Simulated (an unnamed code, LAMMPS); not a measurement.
# Structural relaxation of a frame of liquid 1,3,5-triphenylbenzene from 473 K (84 atoms)

Wanted: the relaxed structure of a frame of liquid 1,3,5-triphenylbenzene from 473 K (84 atoms) and its electronic structure.

Main program and level: unnamed code; Kohn-Sham DFT, PBE+D3(BJ), PAW (set soft_2), plane waves.

**1. Starting point**

The cell holds 84 atoms: 48 C and 36 H. Cell: a = 9.960 Å, b = 9.960 Å, c = 9.960 Å, α = 90.0°, β = 90.0°, γ = 90.0°. 2 1,3,5-triphenylbenzene placed at random, at 1.03 g/cm³; overlaps pushed apart, then 10 ps at 573 K with MMFF94 bonds, angles, torsions, charges and radii (Halgren, J. Comput. Chem. 17, 490 (1996)) in harmonic and 12-6 forms. Snapshot after 20 ps at 473 K and fixed volume.

Limits known from the start: The network of contacts between molecules at the start is that of the classical potential that made the cell. The density was typed from a rule of thumb and may lie off the real one at this temperature. The Brillouin zone is sampled at Γ only, in a cell whose shortest periodic width is 10 Å.

**2. How the cell was made**

A classical potential supplies the starting structure, since it reaches far longer times than DFT.

This step: classical MD, MMFF94 bonds, angles, torsions, charges and radii (Halgren, J. Comput. Chem. 17, 490 (1996)) in harmonic and 12-6 forms (LAMMPS 22 Jul 2025 - Update 4).

Contents of in.lmp:

```
# liquid 1,3,5-triphenylbenzene
units real
atom_style full
boundary p p p
bond_style harmonic
angle_style harmonic
dihedral_style opls
improper_style harmonic
special_bonds lj 0 0 0.5 coul 0 0 0.75
read_data data.lmp
neigh_modify delay 0 every 1 check yes one 4000
comm_modify cutoff 12.0
timestep 0.5
thermo_style custom step time temp pe press density
thermo_modify norm yes
# push overlapping molecules apart
pair_style soft 2.6
pair_coeff * * 0.0
variable a equal ramp(1,60)
fix ad all adapt 1 pair soft a * * v_a
velocity all create 573 80838 mom yes dist gaussian
fix lim all nve/limit 0.03
fix lan all langevin 573 573 50 80839 zero yes
thermo 1000
run 3000 post no
unfix ad
pair_style lj/cut/coul/long 9.0
pair_modify mix arithmetic tail yes
pair_coeff 1 1 0.0678 3.5860   # C
pair_coeff 2 2 0.0216 2.5400   # H
kspace_style pppm 1.0e-4
thermo 100
minimize 1e-5 1e-3 300 3000
reset_timestep 0
# [... 14 lines left out ...]
compute msd all msd com yes
thermo 5000
fix md all nvt temp 473 473 100
run 20000 post no
print "== T473: mean square displacement over the hold $(c_msd[4]:%.2f) A^2"
unfix md
uncompute msd
write_dump all custom T473.dump id type xs ys zs modify sort id
```

The run is started by

```bash
lmp -in in.lmp -log none -nocite
```

Numbers of over 12 decimals in the logs are rounded to 6 here.

The program printed:

```text
LAMMPS (22 Jul 2025 - Update 4)
Reading data file ...
  orthogonal box = (0 0 0) to (9.95972 9.95972 9.95972)
  84 atoms
  orthogonal box = (0 0 0) to (9.95972 9.95972 9.95972)
  90 bonds
  144 angles
  216 dihedrals
  48 impropers
   Step          Time           Temp          PotEng         Press         Density
         0   0              573            1.0747034     -31000.125      1.0300013
      1000   500            567.38743      2.3305789      28462.2        1.0300013
      2000   1000           534.51362      2.3921705      19485.92       1.0300013
      3000   1500           506.58425      2.356652       28042.214      1.0300013
PPPM initialization ...
  G vector (1/distance) = 0.28015515
  grid = 5 5 5
  estimated relative force accuracy = 9.1923467e-06
   Step          Time           Temp          PotEng         Press         Density
      3000   1500           506.58425      2.7406402      49496.915      1.0300013
      3100   1550           506.58425      0.74487398     12637.152      1.0300013
      3200   1600           506.58425      0.49688782     5995.0474      1.0300013
      3300   1650           506.58425      0.45986154     7363.8538      1.0300013
Minimization stats:
[... 6 lines left out ...]
         0   0              573            0.45986154     8124.1362      1.0300013
      1000   500            476.1141       1.9976412     -2912.4921      1.0300013
      2000   1000           497.81868      2.0733858      2311.9945      1.0300013
   Step          Time           Temp          PotEng         Press         Density
      2000   1000           497.81868      2.0733858      2311.9945      1.0300013
[... 5 lines left out ...]
WARNING: Bond/angle/dihedral extent > half of periodic box length
WARNING: Bond/angle/dihedral extent > half of periodic box length
   Step          Time           Temp          PotEng         Press         Density
[... 4 lines left out ...]
   Step          Time           Temp          PotEng         Press         Density
[... 2 lines left out ...]
     25000   24000          494.03941      1.8545079     -2644.9402      1.0300013
     30000   29000          416.70606      1.8312859      16311.18       1.0300013
     35000   34000          490.23702      1.9147194      345.617        1.0300013
     37000   36000          430.24949      2.1088677      5667.267       1.0300013
WARNING: Bond/angle/dihedral extent > half of periodic box length
== T473: mean square displacement over the hold 0.25 A^2
```

The input also reads data.lmp (atoms, bonds and types; not printed here).

**3. Single point at the start**

A single point comes first, to see the forces before anything moves.

Contents of input.yaml:

```yaml
crystal:
  lattice:
    - [9.95972, 0.0, 0.0]
    - [0.0, 9.95972, 0.0]
    - [0.0, 0.0, 9.95972]
  atoms:
    - { symbol: C, position: [0.20829, 0.8291, 0.92958] }
    - { symbol: C, position: [0.29055, 0.92548, 0.86408] }
    - { symbol: C, position: [0.28264, 0.06328, 0.88416] }
    - { symbol: C, position: [0.16477, 0.11378, 0.95837] }
    - { symbol: C, position: [0.08547, 0.0254, 0.02163] }
    - { symbol: C, position: [0.11055, 0.88619, 0.01294] }
    - { symbol: C, position: [0.01403, 0.8012, 0.08872] }
    - { symbol: C, position: [0.98733, 0.82188, 0.23244] }
    - { symbol: C, position: [0.89786, 0.7427, 0.30486] }
    - { symbol: C, position: [0.88129, 0.75509, 0.44746] }
    - { symbol: C, position: [0.99594, 0.72871, 0.52334] }
    - { symbol: C, position: [0.98942, 0.76797, 0.65385] }
    - { symbol: C, position: [0.8735, 0.84103, 0.7098] }
    - { symbol: C, position: [0.75651, 0.85648, 0.62958] }
    - { symbol: C, position: [0.76773, 0.81833, 0.49489] }
    - { symbol: C, position: [0.86131, 0.62793, 0.22083] }
    - { symbol: C, position: [0.8842, 0.59788, 0.08424] }
    - { symbol: C, position: [0.84259, 0.48238, 0.00149] }
    - { symbol: C, position: [0.90725, 0.43083, 0.88146] }
    - { symbol: C, position: [0.85627, 0.31194, 0.82718] }
    - { symbol: C, position: [0.74871, 0.24676, 0.88281] }
    - { symbol: C, position: [0.67378, 0.30396, 0.98549] }
    - { symbol: C, position: [0.72982, 0.41001, 0.05118] }
    - { symbol: C, position: [0.96126, 0.69345, 0.02694] }
    - { symbol: H, position: [0.23225, 0.72528, 0.93218] }
    - { symbol: H, position: [0.37757, 0.8823, 0.81396] }
    - { symbol: H, position: [0.3417, 0.13425, 0.8257] }
    - { symbol: H, position: [0.14175, 0.22222, 0.96909] }
    - { symbol: H, position: [0.01024, 0.06592, 0.084] }
    - { symbol: H, position: [0.02365, 0.90674, 0.29451] }
    - { symbol: H, position: [0.09001, 0.69429, 0.48407] }
    - { symbol: H, position: [0.07202, 0.75631, 0.71434] }
    - { symbol: H, position: [0.87173, 0.86244, 0.81286] }
    - { symbol: H, position: [0.67123, 0.91254, 0.66626] }
    - { symbol: H, position: [0.68188, 0.84553, 0.43884] }
    - { symbol: H, position: [0.81515, 0.5455, 0.28568] }
    - { symbol: H, position: [0.99824, 0.46859, 0.85295] }
    - { symbol: H, position: [0.91256, 0.26591, 0.74687] }
    - { symbol: H, position: [0.72159, 0.14884, 0.84782] }
    - { symbol: H, position: [0.59705, 0.25636, 0.02853] }
    - { symbol: H, position: [0.65903, 0.44476, 0.12778] }
    - { symbol: H, position: [0.96823, 0.68566, 0.92001] }
    - { symbol: C, position: [0.66952, 0.95577, 0.14107] }
    - { symbol: C, position: [0.61703, 0.8411, 0.07375] }
    - { symbol: C, position: [0.48943, 0.79505, 0.08612] }
    - { symbol: C, position: [0.41269, 0.87113, 0.1759] }
    - { symbol: C, position: [0.45912, 0.98637, 0.23693] }
    - { symbol: C, position: [0.58572, 0.03464, 0.21902] }
    - { symbol: C, position: [0.64238, 0.15157, 0.28993] }
    - { symbol: C, position: [0.76602, 0.14139, 0.35077] }
    - { symbol: C, position: [0.81897, 0.24072, 0.42509] }
    - { symbol: C, position: [0.96126, 0.21968, 0.47729] }
    - { symbol: C, position: [0.02159, 0.10707, 0.52217] }
    - { symbol: C, position: [0.154, 0.10684, 0.57372] }
    - { symbol: C, position: [0.23308, 0.21988, 0.56503] }
    - { symbol: C, position: [0.17796, 0.32665, 0.50111] }
    - { symbol: C, position: [0.04508, 0.3298, 0.46806] }
    - { symbol: C, position: [0.74678, 0.35612, 0.45108] }
    - { symbol: C, position: [0.6088, 0.37082, 0.39688] }
    - { symbol: C, position: [0.52047, 0.46798, 0.45404] }
    - { symbol: C, position: [0.43988, 0.55841, 0.38802] }
    - { symbol: C, position: [0.38221, 0.66494, 0.46889] }
    - { symbol: C, position: [0.38642, 0.67323, 0.60593] }
    - { symbol: C, position: [0.44234, 0.56319, 0.66826] }
    - { symbol: C, position: [0.50707, 0.46556, 0.59616] }
    - { symbol: C, position: [0.55811, 0.25858, 0.32176] }
    - { symbol: H, position: [0.77675, 0.96237, 0.13788] }
    - { symbol: H, position: [0.68605, 0.77869, 0.02693] }
    - { symbol: H, position: [0.46258, 0.69268, 0.04652] }
    - { symbol: H, position: [0.31493, 0.8319, 0.18869] }
    - { symbol: H, position: [0.40629, 0.02834, 0.31378] }
    - { symbol: H, position: [0.82988, 0.04845, 0.33979] }
    - { symbol: H, position: [0.96833, 0.00837, 0.51661] }
    - { symbol: H, position: [0.20006, 0.02279, 0.59619] }
    - { symbol: H, position: [0.33883, 0.20879, 0.58894] }
    - { symbol: H, position: [0.23307, 0.40491, 0.47353] }
    - { symbol: H, position: [0.01612, 0.41273, 0.40005] }
    - { symbol: H, position: [0.78684, 0.43465, 0.49471] }
    - { symbol: H, position: [0.43349, 0.55134, 0.27681] }
    - { symbol: H, position: [0.31957, 0.7413, 0.41718] }
    - { symbol: H, position: [0.34011, 0.75021, 0.66337] }
    - { symbol: H, position: [0.44246, 0.56479, 0.77314] }
    - { symbol: H, position: [0.55979, 0.39019, 0.65497] }
    - { symbol: H, position: [0.45978, 0.26236, 0.28182] }
kpoints:
  mp_grid: { grid: [1, 1, 1] }
hamiltonian:
  xc: pbe
  dispersion: d3bj
scf:
  occupations: { method: fermi_dirac, width: 0.05 }
output:
  forces: true
  stress: true
  populations: true
  dos:
    method: { smearing: { sigma: 0.15 } }
    de: 0.1
    projected: { site_lists: { C: [C], H: [H] } }
  eigenvalues: true
```

The run is started by

```bash
dft run input.yaml --threads 4 --pin off --max-ram 8192MiB --backend cpu --events-out ev --progress --plain --runs-dir out
```

The program printed:

```text
Engine: dft, x86_64-unknown-linux-gnu
Pseudopotentials: kind: paw
Pseudopotential: C, paw, valence charge 4, recommended cutoff 420 eV (normal), C.paw
Pseudopotential: H, paw, valence charge 1, recommended cutoff 420 eV (normal), H.paw
[... 5 lines on functional and potentials left out ...]
Crystal: 84 atoms, lattice volume = 987.965 Å³
Basis set: ecut = 420 eV, 19309 PW (Γ), exchange–correlation on 144×144×144 points (8 copies of the dense FFT grid, shifted against one another)
Bands: 198, of which v1, the nominal top of the filled ones, is band 114 counted from 1 (113 counted from 0)
Symmetry: 1 space group operations
Space group: P1 (ITA 1), of the structure as read, at distance tolerance 1.0e-4 Å
k-points: 1
[... 5 lines on functional and potentials left out ...]
Initial density: superposition of atomic densities (neutral atoms: chi_scale 0, normalization atom), corrected by the library's trained network
Initial wavefunctions: pseudopotential atomic-orbital guess
Functional: x = pbe(κ = 0.804, μ = 0.219515), c = pbe(β = 0.066725)
SCF iter   1: F=—  HF=-12615.907691 eV  |F-HF|=—  |Δ(HF+E_count)|=         —  Δρ=3.47e-3  dr2=1.60e-1  ethr=1.77e-3  ⟨swp⟩=6.0  Hψ=908  notcnv=0  defer=46
preconditioner: auto → Resta (q_TF=auto, 2.137 Å⁻¹)  ε∞=2.5  [insulator: Δε(μ)=3.153 eV  Ē_g=14.734 eV  σ=0.050 eV  W_gap=1.00  n_scr=170 (ndim 8)  ℏωp=17.8 eV  f_vac=0.268  D(μ)=0.00/eV (n_scr^D=0)  ε∞_Penn≈2.5]
SCF iter   2: F=—  HF=-12615.891432 eV  |F-HF|=—  |Δ(HF+E_count)|=   1.63e-2  Δρ=1.74e-3  dr2=3.11e-2  ethr=7.00e-5  ⟨swp⟩=3.0  Hψ=343  notcnv=0  defer=75
SCF iter   3: F=—  HF=-12615.897892 eV  |F-HF|=—  |Δ(HF+E_count)|=   6.46e-3  Δρ=6.68e-4  dr2=5.90e-3  ethr=1.36e-5  ⟨swp⟩=2.0  Hψ=196  notcnv=0  defer=75
SCF iter   4: F=—  HF=-12615.898549 eV  |F-HF|=—  |Δ(HF+E_count)|=   6.58e-4  Δρ=1.99e-4  dr2=7.47e-4  ethr=2.59e-6  ⟨swp⟩=2.0  Hψ=209  notcnv=0  defer=75
SCF iter   5: F=—  HF=-12615.898564 eV  |F-HF|=—  |Δ(HF+E_count)|=   1.50e-5  Δρ=8.60e-5  dr2=1.41e-4  ethr=3.28e-7  ⟨swp⟩=2.0  Hψ=221  notcnv=0  defer=75
SCF iter   6: F=—  HF=-12615.898548 eV  |F-HF|=—  |Δ(HF+E_count)|=   1.66e-5  Δρ=3.53e-5  dr2=2.11e-5  ethr=6.17e-8  ⟨swp⟩=2.0  Hψ=223  notcnv=0  defer=75
SCF iter   7: F=—  HF=-12615.899400 eV  |F-HF|=—  |Δ(HF+E_count)|=   8.53e-4  Δρ=1.56e-5  dr2=4.53e-6  ethr=9.24e-9  ⟨swp⟩=2.0  Hψ=289  notcnv=0  defer=80
SCF iter   8: F=—  HF=-12615.899398 eV  |F-HF|=—  |Δ(HF+E_count)|=   2.18e-6  Δρ=4.35e-6  dr2=3.33e-7  ethr=1.99e-9  ⟨swp⟩=2.0  Hψ=209  notcnv=0  defer=80
SCF iter   9: F=—  HF=-12615.899398 eV  |F-HF|=—  |Δ(HF+E_count)|=   1.84e-7  Δρ=2.50e-6  dr2=1.01e-7  ethr=4.39e-11  ⟨swp⟩=17.0  Hψ=1360  notcnv=0
SCF iter  10: F=-12615.899398 eV  HF=-12615.899398 eV  |F-HF|=1.15e-8  |Δ(HF+E_count)|=   4.87e-8  Δρ=7.81e-7  dr2=1.08e-8  ethr=4.39e-11  ⟨swp⟩=5.0  Hψ=718  notcnv=0
SCF 1 converged in 10 iterations: F = -12615.899398 eV  dr2 = 1.08e-8
  greatest PAW one-centre occupation: 0.702 electrons in one spin orbital (limit 2), on the C atom at site 55 (counted from 0), in its partial waves of l = 0
SCF converged after 10 iterations
Free energy (F): -12615.899398 eV
Harris-Foulkes:  -12615.899398 eV  (|F-HF|=1.15e-8)
Internal energy: -12615.899398 eV  (E = F + TS)
E sigma→0 (E₀):  -12615.899398 eV
Fermi energy:    1.356323 eV
--- Per-component energies (eV) ---
  E_band       = -1617.647796
  E_kinetic    = 4874.999901
  E_local      = -16253.068192  (includes V_loc(G=0)·N_el)
  E_nonlocal   = 1388.392014
  E_hartree    = 5997.952713
  E_xc         = -2628.037636
  E_vxc        = -3267.784657  (∫ρ·V_xc dr)
  E_paw        = -4792.527431  (= ΣΔE_a)
  E_vpaw       = -356.040264  (= ΣTr[D̂ρ^β])
  E_aug_tail   = -0.050831  (compensation charges beyond the density's cutoff)
  E_ewald      = -1197.822861
  E_disp       = -5.737075  (pairwise vdW)
  E_smearing   = -0.000000  (= −TS)
  E_closure    = -0.000000  (closes the sum)
  Σ components = -12615.899398   (vs F -12615.899398, Δ=0.00e0)
--- Forces (eV/Å), atoms counted from 1 ---
  atom   1  C     -0.25602681     3.17848591     0.41573965
  atom   2  C      0.92106081    -0.86775001     0.51653461
  atom   3  C     -2.78505681     0.58697552     0.19325605
  atom   4  C      2.99870848     1.08559695    -1.65728550
  atom   5  C      0.67784777    -1.27203668     0.02738889
  atom   6  C     -1.63947308    -0.58126454     0.54454828
  atom   7  C      1.38805138     1.52071060     2.91447339
  atom   8  C      0.07629855     1.36919605    -0.63287593
  atom   9  C      0.98807159    -2.63717228    -5.09894412
  atom  10  C      0.04966045     0.15788678    -1.17712918
  atom  11  C     -0.92616837     0.62495093     0.59159025
  atom  12  C     -3.16902373     1.98496801     1.06551271
  atom  13  C      0.30664089    -2.26064113    -2.52594206
  atom  14  C      2.41553632     0.02636522     0.60309237
[...]
atom  83  H      0.12055644    -0.27850370    -0.17780756
  atom  84  H     -1.18213716     0.01266093    -0.31706563
  max |Σ_I F_I| component: 2.92e-5 eV/Å
--- Stress (GPa, compression-positive) ---
        3.738277       2.116870      -0.252030
        2.116873       4.592872      -1.483793
       -0.252028      -1.483790       2.430419
  P = ⅓ Tr σ = 3.5872 GPa (35.872 kbar)
--- Band table (eV) ---
  k-point 0: bands = ["-16.9055", "-16.8189", "-16.4475", "-16.4206", [... 182 levels ...], "10.2989", "10.4144", "10.4548", "10.5140", "10.5687", "10.5896", "10.6759", "10.7040", "10.8225", "10.8744", "10.8930", "10.9390"]
--- Löwdin populations: 84 sites ---
  site symbol       q [e]
     0      C      4.1614
     1      C      4.1229
     2      C      4.1348
[...]
83      H      0.7951
  spilling = 0.012466 (of n_electrons = 228.000000)
```

Run time: 5 s. Hardware: 4 threads of AMD EPYC 9R45, shared host; peak memory 1 GiB; 13 s of CPU time.

Read from the output:

```
free energy                                      : -12615.8994 eV
free energy per atom                             : -150.1893 eV/atom
SCF cycles                                       : 10
pressure                                         : 3.587 GPa
r.m.s. force component                           : 1.439 eV/Å
longest force                                    : 6.114 eV/Å
Fermi energy                                     : 1.356 eV
gap (highest filled to lowest empty level) : 3.131 eV
spilling of the projection                       : 0.01247
```

The r.m.s. force component of 1.4 eV/Å and the pressure of 3.6 GPa set the starting point.

Length of the force by element:

```
element  coordination  atoms  mean length of the force (eV/Å)  spread  least  most
      C           all     48                             2.49    1.26  0.579  6.11
      H           all     36                             1.56    1.29  0.352  5.12
```

(Continued in part 2 of 3.)

[Logs are printed without paths, hosts, clocks, repeated set-up lines and the standing remarks that a program may print on its own settings, such as how far it seeks lower states.]

[Hosts, paths, dates, database ids (printed as entryN), source tags and the programs' standing remarks are cut or masked in the printed files.]

[The MMFF94 radii named for the starting cell were scaled by 0.96; in molecules described by MMFF94, hydrogen bound to N, O or S took a small fixed 12-6 site in their place.]
